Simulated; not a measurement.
## CdSe (P6_3mc): Cd_i (6-fold void), q = −1

How does the lattice of CdSe (P6_3mc) respond to Cd_i (6-fold void) at charge −1, and which states lie at the filling edge? The model is a cell of 72 host atoms with 1 Cd put in.

Program: an electronic-structure code. Level of theory: plane-wave PAW DFT, r2SCAN and PBEsol; relaxation and single points of a defect supercell at fixed charge in a uniform background. Results are calculated unless marked as measured.

## (1) Starting point

The cell holds 73 atoms: 37 Cd and 36 Se. Cell: a = 13.023 Å, b = 13.023 Å, c = 14.159 Å, α = 90.0°, β = 90.0°, γ = 120.0°. It derives from CdSe (space group P6_3mc). Nearest the centre at fractional (0.278, 0.722, 0.094): Cd73 at 0.00 Å, Cd18 at 2.54 Å, Se24 at 2.54 Å, Cd41 at 2.55 Å, Se43 at 2.55 Å, Se11 at 2.55 Å, Cd9 at 2.55 Å, Cd42 at 3.98 Å. The cell carries charge −1.

Coordinates:

```xyz
73
Lattice="13.0227 0.0000 0.0000 -6.5113 11.2780 0.0000 0.0000 0.0000 14.1593" Properties=species:S:1:pos:R:3 pbc="T T T"
Cd    0.0000    2.5062    0.0004
Cd    2.1704    1.2531    3.5402
Se    0.0000    2.5062    2.6615
Se    2.1704    1.2531    6.2014
Cd    0.0000    2.5062    7.0801
Cd    2.1704    1.2531   10.6199
Se    0.0000    2.5062    9.7412
Se    2.1704    1.2531   13.2810
Cd   -2.1704    6.2655    0.0004
Cd    0.0000    5.0124    3.5402
Se   -2.1704    6.2655    2.6615
Se    0.0000    5.0124    6.2014
Cd   -2.1704    6.2655    7.0801
Cd    0.0000    5.0124   10.6199
Se   -2.1704    6.2655    9.7412
Se    0.0000    5.0124   13.2810
Cd   -4.3409   10.0249    0.0004
Cd   -2.1704    8.7718    3.5402
Se   -4.3409   10.0249    2.6615
Se   -2.1704    8.7718    6.2014
Cd   -4.3409   10.0249    7.0801
Cd   -2.1704    8.7718   10.6199
Se   -4.3409   10.0249    9.7412
Se   -2.1704    8.7718   13.2810
Cd    4.3409    2.5062    0.0004
Cd    6.5113    1.2531    3.5402
Se    4.3409    2.5062    2.6615
Se    6.5113    1.2531    6.2014
Cd    4.3409    2.5062    7.0801
Cd    6.5113    1.2531   10.6199
Se    4.3409    2.5062    9.7412
Se    6.5113    1.2531   13.2810
Cd    2.1704    6.2655    0.0004
Cd    4.3409    5.0124    3.5402
Se    2.1704    6.2655    2.6615
Se    4.3409    5.0124    6.2014
Cd    2.1704    6.2655    7.0801
Cd    4.3409    5.0124   10.6199
Se    2.1704    6.2655    9.7412
Se    4.3409    5.0124   13.2810
Cd    0.0000   10.0249    0.0004
Cd    2.1704    8.7718    3.5402
Se    0.0000   10.0249    2.6615
Se    2.1704    8.7718    6.2014
Cd    0.0000   10.0249    7.0801
Cd    2.1704    8.7718   10.6199
Se    0.0000   10.0249    9.7412
Se    2.1704    8.7718   13.2810
Cd    8.6818    2.5062    0.0004
Cd   10.8522    1.2531    3.5402
Se    8.6818    2.5062    2.6615
Se   10.8522    1.2531    6.2014
Cd    8.6818    2.5062    7.0801
Cd   10.8522    1.2531   10.6199
Se    8.6818    2.5062    9.7412
Se   10.8522    1.2531   13.2810
Cd    6.5113    6.2655    0.0004
Cd    8.6818    5.0124    3.5402
Se    6.5113    6.2655    2.6615
Se    8.6818    5.0124    6.2014
Cd    6.5113    6.2655    7.0801
Cd    8.6818    5.0124   10.6199
Se    6.5113    6.2655    9.7412
Se    8.6818    5.0124   13.2810
Cd    4.3409   10.0249    0.0004
Cd    6.5113    8.7718    3.5402
Se    4.3409   10.0249    2.6615
Se    6.5113    8.7718    6.2014
Cd    4.3409   10.0249    7.0801
Cd    6.5113    8.7718   10.6199
Se    4.3409   10.0249    9.7412
Se    6.5113    8.7718   13.2810
Cd   -1.0773    8.1406    1.3310
```

The host's dielectric constants go in as inputs: (8.02, 8.02, 8.09) for the electrons alone, (11.43, 11.43, 12.09) with the ions, computed on the host (DFPT, PBEsol, on the r2SCAN cell), and a cell off the functional's own equilibrium shifts the ionic part.

The cell's shortest repeat is 13.0 Å.

The run is spin-polarised, with the moment locked to 1 μB.

## (2) Relaxation, r2SCAN

Each atom starts 0.05 Å or so off its site in a random direction: a symmetric start keeps its symmetry, and would miss off-centre moves and Jahn–Teller distortions. Forces are taken at one point at (¼, ¼, ¼). The cell holds 1 electron more than the neutral one, with a uniform background that keeps it neutral on the whole. The electron count is odd, so at least one spin is unpaired; this run locks the moment at 1 μB.

qm1_M1.relax/input.yaml

```yaml
crystal:
  lattice:
    - [4.34089859, 0.0, 0.0]
    - [-2.1704493, 3.75932846, 0.0]
    - [0.0, 0.0, 7.07966368]
  atoms:
    - { symbol: Cd, position: [0.33333333, 0.66666667, 5.722e-05] }
    - { symbol: Cd, position: [0.66666667, 0.33333333, 0.50005722] }
    - { symbol: Se, position: [0.33333333, 0.66666667, 0.37594278] }
    - { symbol: Se, position: [0.66666667, 0.33333333, 0.87594278] }
  supercell: [3, 3, 2]
  defects:
    - { interstitial: { symbol: Cd, position: [0.278183, 0.721817, 0.094] } }
total_charge: -1
basis:
  ecutwfc: 500
  xc_grid: 2
hamiltonian:
  xc: r2scan
  pseudopotentials: { kind: paw, paw: { folder: soft_1 } }
kpoints:
  mp_grid: { grid: [1, 1, 1], shift: [0.25, 0.25, 0.25] }
magnetization:
  spin_polarized: true
  initial_magnetization: 1
  spin_locking: { lock_magnetization: hard }
scf:
  occupations: { method: fixed }
  max_iter: 60
output:
  forces: true
  charged_corrections:
    epsilon: [8.02, 8.02, 8.09]
    static_epsilon: [11.43, 11.43, 12.09]
relax:
  f_tol: 0.02
  max_steps: 80
  random_displacement: { amplitude: 0.05, seed: 3708 }
checkpoint:
  write: "../qm1_M1.relax.run"
  compress: false
  write_wavefunctions: true
  write_every: 100000
```

Command:

```
$ dft run input.yaml --threads 6 --pin off --max-ram 37683MiB --backend cuda --events-out ev --progress --plain --runs-dir out
```

Numbers of over 12 decimals in the logs are rounded to 6 here.

What it wrote:

```text
[... repeated set-up lines and file paths are left out, and long positions are rounded to six places ...]
Warning: This run holds its total moment fixed (magnetization.spin_locking.lock_magnetization: hard) and mixes its density by anderson or broyden (scf.mixing.algorithm, typed or taken by auto). [...]
Engine: dft, x86_64-unknown-linux-gnu
Pseudopotentials: kind: paw
Pseudopotential: Cd, paw, valence charge 20, recommended cutoff 500 eV (meta_gga), soft_1/Cd.paw
Pseudopotential: Se, paw, valence charge 16, recommended cutoff 500 eV (meta_gga), soft_1/Se.paw
Functional definition: r2SCAN
  parameter k0 = 0.174
  parameter k1 = 0.065
  parameter a1 = 4.9479
  exchange = r2scan_x(k0 = k0, k1 = k1, a1 = a1)
  correlation = r2scan_c
device memory: the entry about to start is reckoned to put 18.1 GiB on a device that reports 59.6 GiB free
GPU FFT provider: cuFFT
GPU libraries: cuBLAS 13.8.2, cuFFT 12.4.0, cuSOLVER 12.3.4
Crystal: 73 atoms, lattice volume = 2079.577 Å³
Basis set: ecut = 500 eV, 52785 PW (Γ), exchange–correlation on 192×192×216 points (8 copies of the dense FFT grid, shifted against one another)
Bands: 791, of which v1, the nominal top of the filled ones, is band 659 counted from 1 (658 counted from 0)
Symmetry: 1 space group operations
k-points: 1
Non-local potential: Cd, projectors of the file, l = 0: 3, l = 1: 2, l = 2: 2, l = 3: 1
Non-local potential: Se, projectors of the file, l = 0: 2, l = 1: 2, l = 2: 3, l = 3: 1
PAW form: soft (Blöchl's): semilocal exchange-correlation on the pseudo side does not see the compensation charge
PAW frozen core: Cd, regenerated for the run's functional (the file was generated under x = pbe(κ = 0.804, μ = 0.219515), c = pbe(β = 0.066725))
PAW frozen core: Se, regenerated for the run's functional (the file was generated under x = pbe(κ = 0.804, μ = 0.219515), c = pbe(β = 0.066725))
PAW one-centre angular grid: Cd, 590 points (default); XC on 160 Gauss nodes
PAW one-centre angular grid: Se, 590 points (default); XC on 160 Gauss nodes
Initial density: superposition of atomic densities (chi_scale 0.1, normalization cell, long waves kept (reshape's long-wave potential 0.24 eV rms))
Starting moments: Σ|m| = 1 μB on 73 of 73 sites
Initial wavefunctions: pseudopotential atomic-orbital guess
GPU buffer pool allocated for 995328 grid points (all kernels)
GPU transforms: local potential and band sums: pruned to the plane-wave sphere, on 96×96×108
Functional: x = r2scan, c = r2scan; τ floored in thin density (d = 2e-4 eV/Å³)
SCF iter   1: F=—  HF=-503193.833859 eV  |F-HF|=—  |Δ(HF+E_count)|=         —  Δρ=2.52e-2 (↑2.52e-2 ↓2.50e-2)  dr2=5.28e1  dr2_τ=3.53e-2  dr2_m=2.14e-2  M=1.000 μB ∫|m|=1.012 μB  β_m=1.20  ethr=3.10e-3  ⟨swp⟩=4.0  Hψ=4454  notcnv=0  defer=254
preconditioner: auto → Resta (q_TF=auto, 2.528 Å⁻¹)  ε∞=3.5  [insulator: Δε(μ)=0.219 eV  Ē_g=13.181 eV  n_scr=562 (ndim 8)  ℏωp=20.9 eV  f_vac=0.171  ε∞_Penn≈3.5]
spin=Collinear: Resta preconditioning applied to the charge; magnetization (m = ρ↑ − ρ↓) channel mixes plain (no charge-response kernel on spin).
SCF iter   2: F=—  HF=-503183.618104 eV  |F-HF|=—  |Δ(HF+E_count)|=    1.02e1  Δρ=1.56e-2 (↑1.55e-2 ↓1.56e-2)  dr2=1.72e1  dr2_τ=1.45e-1  dr2_m=2.40e-3  M=1.000 μB ∫|m|=1.065 μB  β_m=1.20  ethr=3.10e-3  ⟨swp⟩=3.0  Hψ=2356  notcnv=0  defer=256  κ⁻¹=1.0e0(r=1)
SCF iter   3: F=—  HF=-503179.628231 eV  |F-HF|=—  |Δ(HF+E_count)|=    3.99e0  Δρ=6.61e-3 (↑6.61e-3 ↓6.38e-3)  dr2=2.01e0  dr2_τ=1.10e-2  dr2_m=2.67e-3  M=1.000 μB ∫|m|=1.177 μB  β_m=1.20  ethr=1.31e-3  ⟨swp⟩=3.0  Hψ=2145  notcnv=0  defer=261  κ⁻¹=2.3e-2(r=2)
SCF iter   4: F=—  HF=-503179.418278 eV  |F-HF|=—  |Δ(HF+E_count)|=   2.10e-1  Δρ=3.18e-3 (↑2.93e-3 ↓3.18e-3)  dr2=4.81e-1  dr2_τ=1.98e-3  dr2_m=2.71e-3  M=1.000 μB ∫|m|=1.140 μB  β_m=1.20  ethr=1.53e-4  ⟨swp⟩=2.0  Hψ=1843  notcnv=0  defer=259  κ⁻¹=8.1e-3(r=3)
SCF iter   5: F=—  HF=-503179.453562 eV  |F-HF|=—  |Δ(HF+E_count)|=   3.53e-2  Δρ=7.38e-4 (↑7.38e-4 ↓6.90e-4)  dr2=7.49e-2  dr2_τ=1.71e-4  dr2_m=9.33e-4  M=1.000 μB ∫|m|=1.152 μB  β_m=1.20  ethr=3.65e-5  ⟨swp⟩=3.0  Hψ=2501  notcnv=0  defer=261  κ⁻¹=1.3e-3(r=4)
SCF iter   6: F=—  HF=-503179.468809 eV  |F-HF|=—  |Δ(HF+E_count)|=   1.52e-2  Δρ=4.19e-4 (↑4.19e-4 ↓3.78e-4)  dr2=1.98e-2  dr2_τ=6.03e-5  dr2_m=3.69e-4  M=1.000 μB ∫|m|=1.162 μB  β_m=1.20  ethr=5.69e-6  ⟨swp⟩=3.0  Hψ=1995  notcnv=0  defer=261  κ⁻¹=6.4e-4(r=5)
SCF iter   7: F=—  HF=-503179.457877 eV  |F-HF|=—  |Δ(HF+E_count)|=   1.09e-2  Δρ=2.64e-4 (↑2.64e-4 ↓2.64e-4)  dr2=5.43e-3  dr2_τ=2.00e-5  dr2_m=1.82e-5  M=1.000 μB ∫|m|=1.155 μB  β_m=1.20  ethr=1.50e-6  ⟨swp⟩=2.0  Hψ=1991  notcnv=0  defer=261  κ⁻¹=7.1e-5(r=6)
SCF iter   8: F=—  HF=-503179.471540 eV  |F-HF|=—  |Δ(HF+E_count)|=   1.37e-2  Δρ=1.31e-4 (↑1.23e-4 ↓1.31e-4)  dr2=9.70e-4  dr2_τ=7.05e-6  dr2_m=1.17e-5  M=1.000 μB ∫|m|=1.151 μB  β_m=1.20  ethr=4.12e-7  ⟨swp⟩=2.0  Hψ=2606  notcnv=0  defer=260  κ⁻¹=1.6e-5(r=7)
SCF iter   9: F=—  HF=-503179.472037 eV  |F-HF|=—  |Δ(HF+E_count)|=   4.97e-4  Δρ=6.23e-5 (↑6.23e-5 ↓6.23e-5)  dr2=3.18e-4  dr2_τ=2.30e-6  dr2_m=8.67e-7  M=1.000 μB ∫|m|=1.154 μB  β_m=1.20  ethr=7.37e-8  ⟨swp⟩=2.0  Hψ=1987  notcnv=0  defer=261  κ⁻¹=3.0e-6(r=8)
SCF iter  10: F=—  HF=-503179.472180 eV  |F-HF|=—  |Δ(HF+E_count)|=   1.42e-4  Δρ=2.36e-5 (↑2.36e-5 ↓2.29e-5)  dr2=4.93e-5  dr2_τ=4.00e-7  dr2_m=1.56e-6  M=1.000 μB ∫|m|=1.155 μB  β_m=1.20  ethr=2.42e-8  ⟨swp⟩=2.0  Hψ=2347  notcnv=0  defer=261  κ⁻¹=1.7e-6(r=8)
SCF iter  11: F=-503179.472217 eV  HF=-503179.472212 eV  |F-HF|=5.19e-6  |Δ(HF+E_count)|=   3.24e-5  Δρ=1.38e-5 (↑1.37e-5 ↓1.38e-5)  dr2=9.98e-6  dr2_τ=7.91e-8  dr2_m=9.63e-8  M=1.000 μB ∫|m|=1.154 μB  ethr=7.59e-10  ⟨swp⟩=2.0  Hψ=5477  notcnv=0
SCF 1 converged in 11 iterations: F = -503179.472217 eV  dr2 = 9.98e-6
  greatest PAW one-centre occupation: 1.002 electrons in one spin orbital (limit 2), on the Cd atom at site 72 (counted from 0), in its partial waves of l = 0
relax step   1: F+E_penalty+E_count = -503179.47221714 eV  Δ(F+E_penalty+E_count) = +0.000e0 eV  max|allowed force component| = 2.977e0 eV/Å  Δτ_max = 0.0000 Å  (11 SCF iters, dr2 threshold 1.00e-5 eV, accepted)
[... the SCF cycles and remarks between the steps are left out from here to the last step ...]
relax step   2: F+E_penalty+E_count = -503181.82066529 eV  Δ(F+E_penalty+E_count) = -2.348e0 eV  max|allowed force component| = 1.101e0 eV/Å  Δτ_max = 0.1981 Å  (8 SCF iters, dr2 threshold 1.00e-4 eV, accepted)
[...]
SCF iter   3: F=—  HF=-503182.797261 eV  |F-HF|=—  |Δ(HF+E_count)|=   6.93e-5  Δρ=9.45e-5 (↑9.45e-5 ↓9.40e-5)  dr2=3.37e-4  dr2_τ=6.39e-6  dr2_m=1.12e-8  M=1.000 μB ∫|m|=1.080 μB  β_m=1.20  ethr=6.99e-8  ⟨swp⟩=2.0  Hψ=2635  notcnv=0  defer=261  κ⁻¹=9.8e-3(r=2)
SCF iter   4: F=—  HF=-503182.796908 eV  |F-HF|=—  |Δ(HF+E_count)|=   3.53e-4  Δρ=2.62e-5 (↑2.62e-5 ↓2.61e-5)  dr2=3.10e-5  dr2_τ=6.33e-7  dr2_m=1.34e-8  M=1.000 μB ∫|m|=1.080 μB  β_m=1.20  ethr=2.56e-8  ⟨swp⟩=2.0  Hψ=2643  notcnv=0  defer=254  κ⁻¹=1.8e-4(r=3)
SCF iter   5: F=—  HF=-503182.826001 eV  |F-HF|=—  |Δ(HF+E_count)|=   2.91e-2  Δρ=1.39e-5 (↑1.29e-5 ↓1.39e-5)  dr2=9.35e-6  dr2_τ=9.81e-8  dr2_m=3.43e-8  M=1.000 μB ∫|m|=1.080 μB  β_m=1.20  ethr=2.36e-9  ⟨swp⟩=2.0  Hψ=2639  notcnv=0  defer=254  κ⁻¹=7.4e-5(r=4)
SCF iter   6: F=—  HF=-503182.826010 eV  |F-HF|=—  |Δ(HF+E_count)|=   9.33e-6  Δρ=6.45e-6 (↑6.45e-6 ↓5.79e-6)  dr2=1.97e-6  dr2_τ=9.12e-9  dr2_m=5.91e-9  M=1.000 μB ∫|m|=1.080 μB  β_m=1.20  ethr=7.10e-10  ⟨swp⟩=2.0  Hψ=2643  notcnv=0  defer=254  κ⁻¹=2.3e-5(r=5)
SCF iter   7: F=—  HF=-503182.826010 eV  |F-HF|=—  |Δ(HF+E_count)|=   2.45e-7  Δρ=2.74e-6 (↑2.17e-6 ↓2.74e-6)  dr2=2.39e-7  dr2_τ=2.75e-9  dr2_m=1.08e-8  M=1.000 μB ∫|m|=1.080 μB  β_m=1.20  ethr=1.49e-10  ⟨swp⟩=2.0  Hψ=2560  notcnv=0  defer=254  κ⁻¹=1.2e-5(r=6)
SCF iter   8: F=-503182.826011 eV  HF=-503182.826010 eV  |F-HF|=1.52e-7  |Δ(HF+E_count)|=   1.15e-7  Δρ=1.30e-6 (↑1.29e-6 ↓1.30e-6)  dr2=7.55e-8  dr2_τ=8.58e-10  dr2_m=2.03e-10  M=1.000 μB ∫|m|=1.080 μB  ethr=7.59e-12  ⟨swp⟩=3.0  Hψ=4134  notcnv=0
SCF 10 converged in 8 iterations: F = -503182.826011 eV  dr2 = 7.55e-8
relax step  10: F+E_penalty+E_count = -503182.82601063 eV  Δ(F+E_penalty+E_count) = -4.259e-4 eV  max|allowed force component| = 1.293e-2 eV/Å  Δτ_max = 0.0093 Å  (8 SCF iters, accepted)
NSCF: frozen V_eff on 1 k-points
the band table was solved once a step of the walk had ended and its energy, with any forces and stress, was formed, with the checks that follow a solve (6272 applications of the Hamiltonian). They found nothing against the state; [...]
iter 1 solved again at ethr=5.73e-12 eV; its pass at ethr=3.10e-3 eV (dr2=7.55e-8 eV) is discarded
SCF iter   1: F=—  HF=-503182.826010 eV  |F-HF|=—  |Δ(HF+E_count)|=         —  Δρ=1.30e-6 (↑1.29e-6 ↓1.30e-6)  dr2=7.55e-8  dr2_τ=8.58e-10  dr2_m=2.02e-10  M=1.000 μB ∫|m|=1.080 μB  β_m=1.20  ethr=5.73e-12  ⟨swp⟩=2.0  Hψ=5707  notcnv=0
SCF iter   2: F=-503182.826011 eV  HF=-503182.826010 eV  |F-HF|=9.58e-8  |Δ(HF+E_count)|=   7.97e-8  Δρ=9.94e-7 (↑9.94e-7 ↓9.89e-7)  dr2=4.49e-8  dr2_τ=4.31e-10  dr2_m=1.37e-11  M=1.000 μB ∫|m|=1.080 μB  ethr=5.73e-12  ⟨swp⟩=3.0  Hψ=3918  notcnv=0
SCF 11 converged in 2 iterations: F = -503182.826011 eV  dr2 = 4.49e-8
NSCF: frozen V_eff on 1 k-points
the band table was solved once a step of the walk had ended and its energy, with any forces and stress, was formed, with the checks that follow a solve (4831 applications of the Hamiltonian). They found nothing against the state; [...]
SCF converged after 2 iterations
Stability not checked: this state was not tested for a lower state beside it, because the mixer in use, unlike msr1, does not test its closes by its own steps (another_mixer; see scf.mixing.algorithm and scf.lower_state_search)
Magnetization: 1.0000 μB (659.0000 up, 658.0000 down)
Absolute magnetization: 1.0744 μB (∫|ρ↑−ρ↓|, with the PAW one-centre terms)
Spin contamination: 0.0003 ħ² per cell (⟨S²⟩ above its minimum at these occupations)
Per-site moments (μB) at R_I (Å): [(0.00433648, 1.084590), (0.00542069, 1.090784), (0.00890436, 1.092606), [... 70 left out ...]
Free energy (F): -503182.826011 eV
Harris-Foulkes:  -503182.826010 eV  (|F-HF|=9.58e-8)
Internal energy: -503182.826011 eV  (E = F + TS)
E sigma→0 (E₀):  -503182.826011 eV
Fermi energy:    9.161074 (↑ 9.161074, ↓ 8.215466) eV
--- Per-component energies (eV) ---
  E_band       = -34329.294431
  E_kinetic    = 20317.682472
  E_local      = -244452.733861  (includes V_loc(G=0)·N_el)
  E_nonlocal   = -8253.852990
  E_hartree    = 118758.273500
  E_xc         = -8417.700534
  E_vxc        = -11529.247886  (∫ρ·V_xc dr)
  E_paw        = -229615.805201  (= ΣΔE_a)
  E_vpaw       = -28653.217086  (= ΣTr[D̂ρ^β])
  E_aug_tail   = 0.000211  (compensation charges beyond the density's cutoff)
  E_vtau       = 725.529413  (kinetic-family band-sum trace: ∫τ·v_τ [+ j·A + Jᵃ·Aᵃ] dr)
  E_ewald      = -151434.261952
  E_core_change = -84.427656  (= ΣΔE_core)
  E_smearing   = -0.000000  (= −TS)
  E_closure    = -0.000000  (closes the sum)
  E_deformation_potential = -12.734203  (in the stress; not in F)
  Σ components = -503182.826011   (vs F -503182.826011, Δ=0.00e0)
--- Forces (eV/Å), atoms counted from 1 ---
  atom   1  Cd    -0.00198887    -0.00037627     0.00072084
  atom   2  Cd     0.00015080    -0.00121166    -0.00204621
  [... 6 atoms left out ...]
  atom   9  Cd     0.00040464    -0.00020991     0.00309239
  [... 1 atom left out ...]
  atom  11  Se     0.00834943     0.00382768    -0.00353713
  [... 4 atoms left out ...]
  atom  16  Se     0.00174100     0.00251320     0.00407663
  [... 1 atom left out ...]
  atom  18  Cd     0.00451323    -0.00257937     0.00149278
  [... 5 atoms left out ...]
  atom  24  Se     0.00264983    -0.00177889     0.00507276
  [... 16 atoms left out ...]
  atom  41  Cd     0.00079016     0.00055132     0.00214627
  atom  42  Cd    -0.00450721     0.00542241     0.00206055
  atom  43  Se    -0.00020220    -0.00979986    -0.00448373
  [... 4 atoms left out ...]
  atom  48  Se    -0.00288147    -0.00310294     0.00588063
  [... 24 atoms left out ...]
  atom  73  Cd    -0.00207809     0.00221860     0.00199736
  max |Σ_I F_I| component: 9.50e-3 eV/Å
--- Charged-cell corrections in eV (Makov–Payne, q = -1.000 e, ε = [11.430, 11.430, 12.090]) ---
  F (periodic)     = -503182.826011  (uncorrected; the corrections below are reported, never added to it)
  E_corr1          = +0.137775  (monopole, q²α_M/2ε̄L, of the cell on which ε is isotropic)
  F Makov-Payne    = -503182.688235  (F + E_corr1; no measured alignment; for a localised charge, not one spread in a band: unchecked)
  no potential alignment in this run, which stands beside a crystal: run the host's input off dft write-host-input, and read the two finished runs by dft place-levels (neither reads a slab, a wire or a sheet, whose cell leaves a vacuum)
--- Band table (eV) ---
  k-point 0 ↑: bands = ["-97.6328", "-97.6280", "-97.6254", "-97.6094", [... 783 left out ...] "15.2584", "15.2660", "15.3016", "15.3637"]
  k-point 0 ↓: bands = ["-97.6323", "-97.6274", "-97.6245", "-97.6084", [... 783 left out ...] "15.2763", "15.2834", "15.3195", "15.3829"]
--- Relaxed structure (10 steps of the walk, 10 accepted, 0 SCFs on fresh bases) ---
  F+E_penalty+E_count = -503182.82601063 eV   max|allowed force component| = 1.293e-2 eV/Å
  atoms:
    - { symbol: Cd, position: [0.109472, 0.222320, -0.001301] }
    - { symbol: Cd, position: [0.221886, 0.111803, 0.248283] }
    [... 6 atoms left out ...]
    - { symbol: Cd, position: [0.108492, 0.556034, -0.003454] }
    [... 1 atom left out ...]
    - { symbol: Se, position: [0.098193, 0.551180, 0.195018] }
    [... 4 atoms left out ...]
    - { symbol: Se, position: [0.217951, 0.439351, 0.930878] }
    [... 1 atom left out ...]
    - { symbol: Cd, position: [0.220658, 0.779908, 0.251852] }
    [... 5 atoms left out ...]
    - { symbol: Se, position: [0.217644, 0.781492, 0.931136] }
    [... 16 atoms left out ...]
    - { symbol: Cd, position: [0.443496, 0.889943, -0.004227] }
    - { symbol: Cd, position: [0.554884, 0.778178, 0.250450] }
    - { symbol: Se, position: [0.448637, 0.901556, 0.194084] }
    [... 4 atoms left out ...]
    - { symbol: Se, position: [0.560979, 0.781393, 0.930036] }
    [... 24 atoms left out ...]
    - { symbol: Cd, position: [0.332062, 0.667198, 0.097837] }
```

Run time: 64 s. Hardware: 1 × NVIDIA H100 80GB HBM3 with 6 threads of AMD EPYC 7R13 (Zen 3), shared host; peak memory 6.8 GiB.

Step by step:

```tsv
step	energy less that of the first step (eV)	largest force component (eV/Å)
1	0.0000	2.9770
2	-2.3484	1.1010
3	-2.7119	0.8468
4	-2.9454	0.6921
5	-3.1268	0.5906
6	-3.2656	0.3351
7	-3.3418	0.1021
8	-3.3534	0.0198
9	-3.3534	0.0201
10	-3.3538	0.0129
```

The atoms that moved most (Å, from the sites as typed, ahead of the random displacement, the mean shift of all atoms taken out):

```tsv
atom	dx	dy	dz	length
Cd73	1.060	-0.614	0.055	1.226
Se11	-0.137	-0.047	0.100	0.176
Se43	-0.025	0.145	0.087	0.171
Cd58	-0.105	-0.049	0.111	0.160
Cd26	-0.008	0.114	0.108	0.157
Se35	0.105	-0.064	0.070	0.142
Cd34	0.080	-0.049	0.098	0.136
Se24	-0.081	0.044	-0.096	0.134
```

The largest force component ends at 0.0129 eV/Å, within the tolerance of 0.02 eV/Å. The energy fell by 3.35 eV, counted from the randomly displaced start.

Neighbours of Cd73 at the end:

```tsv
atom	distance (Å)
Cd41	2.898
Cd33	2.900
Cd9	2.901
Se35	2.971
Se43	2.974
Se11	2.975
Cd42	3.314
Cd10	3.319
Cd18	3.338
```

[end of part 1 of 2]

[Logs are printed without paths, hosts, clocks, repeated set-up lines and the standing remarks that a program may print on its own settings, such as how far it seeks lower states.]

[Hosts, paths, dates, database ids (printed as entryN), source tags and the programs' standing remarks are cut or masked in the printed files.]

[A defect's name tells the site on which it was built; relaxed atoms can leave that site.]

[For some hosts the program warned that the k-mesh of the response run may be too coarse for force constants and the static dielectric constant; such warnings are not shown here.]
